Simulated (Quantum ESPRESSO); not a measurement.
# Magnetic state of KCeS2 from several starts

Wanted: the moments of KCeS2 and the energy of each order that was tried.

Method: PBE with U = 6 eV on Ce f (atomic projectors); plane waves with SSSP 1.3 efficiency PBE potentials, no spin-orbit coupling, in Quantum ESPRESSO 7.5.

### 1. The starting structure

It takes space group R-3m (No. 166, trigonal). Conventional cell: a = 4.236 Å, b = 4.236 Å, c = 21.975 Å, α = 90.00°, β = 90.00°, γ = 120.00°. K has 6 S at 3.25 Å nearest. Ce has 6 S at 2.88 Å nearest. Nearest to S lie 3 Ce at 2.88 Å and 3 K at 3.25 Å. Farther neighbours and most contacts between anions are not listed.

The cell comes from Materials Project 2023-11-01, a database of computed structures, and need not be the stable phase.

### 2. Start 1: ferro +

The signs are those of the starting moments on the seeded atoms, the atoms that are given a moment.

Input file pw.in:

```
&CONTROL
  calculation = 'scf'
  prefix = 'pwscf'
  outdir = './tmp'
  pseudo_dir = './pseudo'
  disk_io = 'nowf'
/
&SYSTEM
  ibrav = 0
  celldm(1) = 8
  nat = 4
  ntyp = 3
  ecutwfc = 60
  ecutrho = 480
  nbnd = 25
  occupations = 'smearing'
  smearing = 'fd'
  degauss = 0.00146997
  nspin = 2
  starting_magnetization(1) = 0
  starting_magnetization(2) = 0.0833
  starting_magnetization(3) = 0
/
&ELECTRONS
  conv_thr = 8d-09
  electron_maxstep = 150
  mixing_beta = 0.3
/
ATOMIC_SPECIES
K      39.0983 K.pbe-spn-kjpaw_psl.1.0.0.UPF
Ce    140.1160 Ce.paw.z_12.atompaw.wentzcovitch.v1.2.upf
S      32.0600 s_pbe_v1.4.uspp.F.UPF
CELL_PARAMETERS alat
   0.5002857833971    0.2888401317192    1.7302985701851
  -0.5002857833971    0.2888401317192    1.7302985701851
   0.0000000000000   -0.5776802634383    1.7302985701851
ATOMIC_POSITIONS crystal
K       0.5000000000    0.5000000000    0.5000000000
Ce      0.0000000000    0.0000000000    0.0000000000
S       0.2638819200    0.2638819200    0.2638819200
S       0.7361180800    0.7361180800    0.7361180800
K_POINTS automatic
6 6 6 0 0 0
HUBBARD {atomic}
U Ce-4f 6.0000
```

Started as:

```bash
$ OMP_NUM_THREADS=1 mpirun -n 4 pw.x -nk 4 -in pw.in > pw.out
```

What it wrote:

```text
Program PWSCF v.7.5 starts

     file K.pbe-spn-kjpaw_psl.1.0.0.UPF: wavefunction(s)  3S renormalized
     file Ce.paw.z_12.atompaw.wentzcovitch.v1.2.upf: wavefunction(s)  6S 0P 5D 0D 4F 0F renormalized
     Message from routine setup:
     using ibrav=0 with symmetry is DISCOURAGED, use correct ibrav instead

     K-points division:     npool     =       4
     Subspace diagonalization in iterative solution of the eigenvalue problem:

     G-vector sticks info
     --------------------
     sticks:   dense  smooth     PW     G-vecs:    dense   smooth      PW
     Sum        4279    2139    639               136357    48195    7993

     Using Slab Decomposition

     bravais-lattice index     =            0
     lattice parameter (alat)  =       8.0000  a.u.
     unit-cell volume          =     768.1003 (a.u.)^3
     number of atoms/cell      =            4
     number of atomic types    =            3
     number of electrons       =        33.00
     number of Kohn-Sham states=           25
     kinetic-energy cutoff     =      60.0000  Ry
     charge density cutoff     =     480.0000  Ry
     scf convergence threshold =      8.0E-09
     mixing beta               =       0.3000
     number of iterations used =            8  plain     mixing
     Exchange-correlation=  SLA  PW   PBX  PBC
                           (   1   4   3   4   0   0   0)
     Hubbard projectors: atomic
     Hubbard parameters of DFT+U (Dudarev formulation) in eV:
     U(Ce-4f) =  6.0000

     Internal variables: lda_plus_u =T, lda_plus_u_kind = 0

     Internal variables: orbital_resolved =F, hub_pot_fix =F, apply_U = F

     celldm(1)=   8.000000  celldm(2)=   0.000000  celldm(3)=   0.000000
     celldm(4)=   0.000000  celldm(5)=   0.000000  celldm(6)=   0.000000

     crystal axes: (cart. coord. in units of alat)
               a(1) = (   0.500286   0.288840   1.730299 )
               a(2) = (  -0.500286   0.288840   1.730299 )
               a(3) = (   0.000000  -0.577680   1.730299 )

     reciprocal axes: (cart. coord. in units 2 pi/alat)
               b(1) = (  0.999429  0.577020  0.192645 )
               b(2) = ( -0.999429  0.577020  0.192645 )
               b(3) = (  0.000000 -1.154041  0.192645 )

     PseudoPot. # 1 for K  read from file:
     K.pbe-spn-kjpaw_psl.1.0.0.UPF
     Pseudo is Projector augmented-wave + core cor, Zval =  9.0
     Generated using "atomic" code by A. Dal Corso  v.5.1
     Shape of augmentation charge: PSQ
     Using radial grid of 1165 points,  6 beta functions with:
                l(1) =   0
                l(2) =   0
                l(3) =   1
                l(4) =   1
                l(5) =   2
                l(6) =   2
     Q(r) pseudized with 0 coefficients

     PseudoPot. # 2 for Ce read from file:
     Ce.paw.z_12.atompaw.wentzcovitch.v1.2.upf
     Pseudo is Projector augmented-wave + core cor, Zval = 12.0
     Generated using ATOMPAW code
     Shape of augmentation charge: BESSEL
     Using radial grid of 1102 points,  8 beta functions with:
                l(1) =   0
                l(2) =   0
                l(3) =   1
                l(4) =   1
                l(5) =   2
                l(6) =   2
                l(7) =   3
                l(8) =   3
     Q(r) pseudized with 0 coefficients

     PseudoPot. # 3 for S  read from file:
     s_pbe_v1.4.uspp.F.UPF
     Pseudo is Ultrasoft + core correction, Zval =  6.0
     Generated by new atomic code, or converted to UPF format
     Using radial grid of  907 points,  6 beta functions with:
                l(1) =   0
                l(2) =   0
                l(3) =   1
                l(4) =   1
                l(5) =   2
                l(6) =   2
     Q(r) pseudized with  8 coefficients,  rinner =    1.300   1.300   1.300
                                                       1.300   1.300

     atomic species   valence    mass     pseudopotential
     K                 9.00    39.09830     K ( 1.00)
     Ce               12.00   140.11600     Ce( 1.00)
     S                 6.00    32.06000     S ( 1.00)

     Starting magnetic structure
     atomic species   magnetization
     K               0.000
     Ce              0.083
     S               0.000

     12 Sym. Ops., with inversion, found

   Cartesian axes

     site n.     atom                  positions (alat units)
         1        K      tau(   1) = (   0.0000000   0.0000000   2.5954479  )
         2        Ce     tau(   2) = (   0.0000000   0.0000000   0.0000000  )
         3        S      tau(   3) = (   0.0000000   0.0000000   1.3697835  )
         4        S      tau(   4) = (  -0.0000000   0.0000000   3.8211122  )

     number of k points=    32  Fermi-Dirac smearing, width (Ry)=  0.0015
                       cart. coord. in units 2pi/alat
        k(    1) = (   0.0000000   0.0000000   0.0000000), wk =   0.0046296
        k(    2) = (   0.0000000  -0.1923402   0.0321075), wk =   0.0277778
        k(    3) = (   0.0000000  -0.3846803   0.0642150), wk =   0.0277778
        k(    4) = (  -0.0000000   0.5770205  -0.0963225), wk =   0.0138889
        k(    5) = (  -0.1665715  -0.0961701   0.0642150), wk =   0.0277778
        [... 27 further k-points ...]

     Dense  grid:   136357 G-vectors     FFT dimensions: ( 108, 108, 108)

     Smooth grid:    48195 G-vectors     FFT dimensions: (  72,  72,  72)

     Generating pointlists ...
     new r_m :   0.3164 (alat units)  2.5313 (a.u.) for type    1
     new r_m :   0.2809 (alat units)  2.2471 (a.u.) for type    2
     new r_m :   0.2809 (alat units)  2.2471 (a.u.) for type    3

     Initial potential from superposition of free atoms

     starting charge      32.9741, renormalised to      33.0000

     STARTING HUBBARD OCCUPATIONS:

     =================== HUBBARD OCCUPATIONS ===================
     ------------------------ ATOM    2 ------------------------
     Tr[ns(  2)] (up, down, total) =   1.00000  0.00000  1.00000
     Atomic magnetic moment for atom   2 =   1.00000
     [... lines left out ...]
     Number of occupied Hubbard levels =    1.0000

     Atomic wfc used for Hubbard projectors are NOT orthogonalized

     Starting wfcs are   48 randomized atomic wfcs
     Checking if some PAW data can be deallocated...

     Self-consistent Calculation

     iteration #  1     ecut=    60.00 Ry     beta= 0.30
     Davidson diagonalization with overlap
     ethr =  1.00E-02,  avg # of iterations =  4.1

     =================== HUBBARD OCCUPATIONS ===================
     ------------------------ ATOM    2 ------------------------
     Tr[ns(  2)] (up, down, total) =   0.98160  0.05388  1.03548
     Atomic magnetic moment for atom   2 =   0.92772
     [... lines left out ...]
     Number of occupied Hubbard levels =    1.0355

     Threshold (ethr) on eigenvalues was too large:
     Diagonalizing with lowered threshold

     Davidson diagonalization with overlap
     ethr =  9.84E-04,  avg # of iterations =  2.8

     total energy              =    -639.74976183 Ry
     estimated scf accuracy    <       0.31860371 Ry

     total magnetization       =     0.89 Bohr mag/cell
     absolute magnetization    =     1.06 Bohr mag/cell

     iteration #  2     ecut=    60.00 Ry     beta= 0.30
     Davidson diagonalization with overlap
     ethr =  9.65E-04,  avg # of iterations =  2.2

     total energy              =    -641.96651415 Ry
     estimated scf accuracy    <       0.07451299 Ry

     total magnetization       =     1.00 Bohr mag/cell
     absolute magnetization    =     1.27 Bohr mag/cell

     iteration #  3     ecut=    60.00 Ry     beta= 0.30
     Davidson diagonalization with overlap
     c_bands:  1 eigenvalues not converged
     ethr =  2.26E-04,  avg # of iterations =  8.9

     negative rho (up, down):  0.000E+00 2.363E-05

     total energy              =    -643.36949344 Ry
     estimated scf accuracy    <       0.02529001 Ry

     total magnetization       =     1.00 Bohr mag/cell
     absolute magnetization    =     1.26 Bohr mag/cell

     [... further iterations left out ...]

     iteration # 18     ecut=    60.00 Ry     beta= 0.30
     Davidson diagonalization with overlap
     ethr =  4.03E-09,  avg # of iterations =  4.4

     negative rho (up, down):  0.000E+00 4.499E-03

     total energy              =    -643.71932933 Ry
     estimated scf accuracy    <       0.00000096 Ry

     total magnetization       =     1.00 Bohr mag/cell
     absolute magnetization    =     1.08 Bohr mag/cell

     iteration # 19     ecut=    60.00 Ry     beta= 0.30
     Davidson diagonalization with overlap
     ethr =  2.91E-09,  avg # of iterations =  2.5

     negative rho (up, down):  0.000E+00 4.495E-03

     total energy              =    -643.71932975 Ry
     estimated scf accuracy    <       0.00000007 Ry

     total magnetization       =     1.00 Bohr mag/cell
     absolute magnetization    =     1.08 Bohr mag/cell

     iteration # 20     ecut=    60.00 Ry     beta= 0.30
     Davidson diagonalization with overlap
     ethr =  2.01E-10,  avg # of iterations =  5.1

     negative rho (up, down):  0.000E+00 4.497E-03

     total energy              =    -643.71932935 Ry
     estimated scf accuracy    <       0.00000005 Ry

     total magnetization       =     1.00 Bohr mag/cell
     absolute magnetization    =     1.08 Bohr mag/cell

     iteration # 21     ecut=    60.00 Ry     beta= 0.30
     Davidson diagonalization with overlap
     ethr =  1.44E-10,  avg # of iterations =  3.7

     negative rho (up, down):  0.000E+00 4.496E-03

     Magnetic moment per site  (integrated on atomic sphere of radius R)
     atom   1 (R=0.316)  charge=  7.9463  magn=  0.0007
     atom   2 (R=0.281)  charge=  8.7886  magn=  0.9739
     atom   3 (R=0.281)  charge=  5.3101  magn= -0.0084
     atom   4 (R=0.281)  charge=  5.3101  magn= -0.0084

     End of self-consistent calculation

     =================== HUBBARD OCCUPATIONS ===================
     ------------------------ ATOM    2 ------------------------
     Tr[ns(  2)] (up, down, total) =   1.05324  0.07443  1.12767
     Atomic magnetic moment for atom   2 =   0.97882
     [... lines left out ...]
     Number of occupied Hubbard levels =    1.1277

     [... lines left out ...]
     the Fermi energy is     6.8888 ev

!    total energy              =    -643.71932940 Ry
     estimated scf accuracy    <          2.5E-09 Ry
     smearing contrib. (-TS)   =       0.00000000 Ry
     internal energy E=F+TS    =    -643.71932940 Ry

     The total energy is F=E-TS. E is the sum of the following terms:
     one-electron contribution =     -37.95589616 Ry
     hartree contribution      =      34.19896404 Ry
     xc contribution           =     -42.08611948 Ry
     ewald contribution        =    -137.59684202 Ry
     Hubbard energy            =       0.02895569 Ry
     one-center paw contrib.   =    -460.30839146 Ry

     total magnetization       =     1.00 Bohr mag/cell
     absolute magnetization    =     1.08 Bohr mag/cell

     convergence has been achieved in  21 iterations

=------------------------------------------------------------------------------=
   JOB DONE.
=------------------------------------------------------------------------------=
```

Elapsed: 11 min, on 4 MPI ranks of Intel Xeon at 2.70GHz, shared host; peak memory 2.3 GiB.

Spin moment in the atom's sphere by atom:

```
atom  spin moment in the atom's sphere (μB)
  K1                                  0.001
 Ce2                                  0.974
  S3                                 -0.008
  S4                                 -0.008
```

This step gave:

- smearing term TS: 0 eV
- magnetization: 1 μB
- absolute magnetization: 1.076 μB
- final state: ferromagnetic

Spin density in the ac plane of the conventional cell at fractional y = 0.000, with atoms of K and Ce and S within 0.2 Å of it.

Ten even steps from '0' (-0.03 × 1e-1 e/Å³) to '9' (9.88 × 1e-1 e/Å³), each cell a mean:
```
72000000000014
00000000000000
00000000000000
00000000000000
00000000000000
00000000000000
00000000000000
00000000000000
00000000000000
00000000000000
00000000000000
00000000000000
00000000000000
00000000000000
00000000000000
00000000000000
00000000000000
00000000000000
00000000000000
00000000000000
00000000000000
00000000000000
00000000000000
94000000000017
```
Columns run along a (4.2 Å), rows up along c (22.0 Å), edges of the conventional cell, whose origin can differ from the input's. Atoms in or near the plane, at fractional coordinates: K at (0.00, 0.50), Ce at (0.00, 0.00), S at (0.00, 0.26), S at (0.00, 0.74).

Valence density in the ac plane of the conventional cell at fractional y = 0.000, with atoms of K and Ce and S within 0.2 Å of it. It is the smooth field of the valence electrons, not physical close to the nuclei.

Values in e/Å³, 24 rows by 14 columns, each cell a mean:
```
1.9 1.7 1.2 0.5 0.2 0.1 0.1 0.1 0.1 0.1 0.3 0.8 1.5 1.8
0.2 0.2 0.1 0.1 0.1 0.2 0.2 0.2 0.2 0.2 0.1 0.1 0.1 0.2
0.0 0.0 0.0 0.0 0.1 0.1 0.1 0.1 0.1 0.1 0.1 0.0 0.0 0.0
0.0 0.0 0.0 0.0 0.0 0.1 0.1 0.1 0.1 0.1 0.0 0.0 0.0 0.0
0.1 0.1 0.1 0.1 0.0 0.1 0.1 0.1 0.1 0.0 0.0 0.1 0.1 0.1
0.8 0.8 0.6 0.3 0.1 0.1 0.0 0.0 0.0 0.1 0.2 0.4 0.7 0.8
1.0 0.9 0.9 0.5 0.2 0.1 0.1 0.1 0.1 0.2 0.3 0.7 1.0 0.9
0.4 0.4 0.3 0.2 0.1 0.2 0.2 0.2 0.2 0.1 0.2 0.2 0.3 0.4
0.0 0.0 0.1 0.1 0.1 0.2 0.3 0.3 0.2 0.2 0.1 0.1 0.0 0.0
0.0 0.0 0.0 0.1 0.1 0.2 0.3 0.3 0.2 0.2 0.1 0.1 0.0 0.0
0.2 0.2 0.1 0.1 0.1 0.1 0.1 0.1 0.1 0.1 0.1 0.1 0.1 0.2
2.2 2.6 1.4 0.4 0.1 0.0 0.0 0.0 0.0 0.0 0.2 0.7 2.0 2.5
2.2 2.1 1.0 0.3 0.1 0.0 0.0 0.0 0.0 0.0 0.1 0.5 1.5 2.2
0.1 0.1 0.1 0.1 0.1 0.1 0.1 0.2 0.1 0.1 0.1 0.1 0.1 0.1
0.0 0.0 0.0 0.1 0.1 0.2 0.3 0.3 0.2 0.2 0.1 0.1 0.0 0.0
0.1 0.1 0.1 0.1 0.1 0.2 0.3 0.3 0.2 0.2 0.1 0.1 0.1 0.1
0.6 0.5 0.4 0.2 0.2 0.1 0.2 0.2 0.2 0.1 0.2 0.3 0.5 0.6
0.9 0.9 1.0 0.5 0.2 0.1 0.1 0.1 0.1 0.2 0.3 0.7 1.0 0.8
0.7 0.6 0.4 0.2 0.1 0.1 0.0 0.0 0.0 0.1 0.2 0.3 0.6 0.7
0.1 0.1 0.0 0.0 0.0 0.1 0.1 0.1 0.1 0.0 0.0 0.0 0.1 0.1
0.0 0.0 0.0 0.0 0.0 0.1 0.1 0.1 0.1 0.0 0.0 0.0 0.0 0.0
0.0 0.0 0.0 0.1 0.1 0.1 0.1 0.2 0.1 0.1 0.1 0.0 0.0 0.0
0.4 0.3 0.2 0.1 0.1 0.2 0.2 0.2 0.2 0.2 0.1 0.2 0.2 0.4
1.8 1.9 1.5 0.7 0.2 0.1 0.1 0.1 0.1 0.1 0.4 1.0 1.7 1.9
```
Columns run along a (4.2 Å), rows up along c (22.0 Å), edges of the conventional cell, whose origin can differ from the input's. Atoms in or near the plane, at fractional coordinates: K at (0.00, 0.50), Ce at (0.00, 0.00), S at (0.00, 0.26), S at (0.00, 0.74).

### 3. Start 2: antiferro q=(0,0,1/2) +−

The cell is doubled to 8 atoms to hold this order. The wavevector q is in fractions of the reciprocal vectors of the crystal's primitive cell, as the cells of these inputs are built from it; moments change sign between cells as cos(2π q·R).

Input file pw.in:

```
&CONTROL
  calculation = 'scf'
  prefix = 'pwscf'
  outdir = './tmp'
  pseudo_dir = './pseudo'
  disk_io = 'nowf'
/
&SYSTEM
  ibrav = 0
  celldm(1) = 8
  nat = 8
  ntyp = 4
  ecutwfc = 60
  ecutrho = 480
  nbnd = 45
  occupations = 'smearing'
  smearing = 'fd'
  degauss = 0.00146997
  nspin = 2
  starting_magnetization(1) = 0
  starting_magnetization(2) = 0.0833
  starting_magnetization(3) = -0.0833
  starting_magnetization(4) = 0
/
&ELECTRONS
  conv_thr = 1.6d-08
  electron_maxstep = 150
  mixing_beta = 0.3
/
ATOMIC_SPECIES
K      39.0983 K.pbe-spn-kjpaw_psl.1.0.0.UPF
Ce1   140.1160 Ce.paw.z_12.atompaw.wentzcovitch.v1.2.upf
Ce2   140.1160 Ce.paw.z_12.atompaw.wentzcovitch.v1.2.upf
S      32.0600 s_pbe_v1.4.uspp.F.UPF
CELL_PARAMETERS alat
   0.5002857833971    0.2888401317192    1.7302985701851
  -0.5002857833971    0.2888401317192    1.7302985701851
   0.0000000000000   -1.1553605268766    3.4605971403702
ATOMIC_POSITIONS crystal
K       0.5000000000    0.5000000000    0.2500000000
K       0.5000000000    0.5000000000    0.7500000000
Ce1     0.0000000000    0.0000000000    0.0000000000
Ce2     0.0000000000    0.0000000000    0.5000000000
S       0.2638819200    0.2638819200    0.1319409600
S       0.2638819200    0.2638819200    0.6319409600
S       0.7361180800    0.7361180800    0.3680590400
S       0.7361180800    0.7361180800    0.8680590400
K_POINTS automatic
6 6 3 0 0 0
HUBBARD {atomic}
U Ce1-4f 6.0000
U Ce2-4f 6.0000
```

What it wrote:

```text
     [... lines left out ...]
Program PWSCF v.7.5 starts
     [... lines left out ...]
     number of atoms/cell      =            8
     [... lines left out ...]
     number of electrons       =        66.00
     number of Kohn-Sham states=           45
     kinetic-energy cutoff     =      60.0000  Ry
     charge density cutoff     =     480.0000  Ry
     scf convergence threshold =      1.6E-08
     [... lines left out ...]
      4 Sym. Ops., with inversion, found
     [... lines left out ...]
     number of k points=    34  Fermi-Dirac smearing, width (Ry)=  0.0015
     [... lines left out ...]
     iteration # 58     ecut=    60.00 Ry     beta= 0.30
     [... lines left out ...]
[key lines of the parts left out:]
total energy              =   -1287.43323292 Ry
total magnetization       =     0.00 Bohr mag/cell
```

Wall time 1.7 h (4 MPI ranks); peak memory 4.8 GiB.

Residual by cycle:

cycle, log10 residual and a bar from the least value:
```
        1        1.5 ##############################
        6        0.4 ########################
       11       -1.3 ################
       16       -2.1 #############
       21       -2.2 ############
       26       -2.7 ##########
       32       -3.0 ########
       37       -4.0 ###
       42       -4.4 #
       47       -4.5 #
       52       -4.7 
       57       -4.7
```

The run was cut off at its time limit.

After 57 cycles the residual stands at 1.8e-5.

(Part 1 of 2 ends here.)

[Logs and program files are shortened in this print: banners, set-up blocks, solver, clock and traceback lines can be left out without a mark of their own.]

[Logs are printed without paths, hosts, clocks, repeated set-up lines and the standing remarks that a program may print on its own settings, such as how far it seeks lower states.]

[Hosts, paths, dates, database ids (printed as entryN), source tags and the programs' standing remarks are cut or masked in the printed files.]

[Where a cell is said to come from a database of computed structures, the database is the Materials Project.]
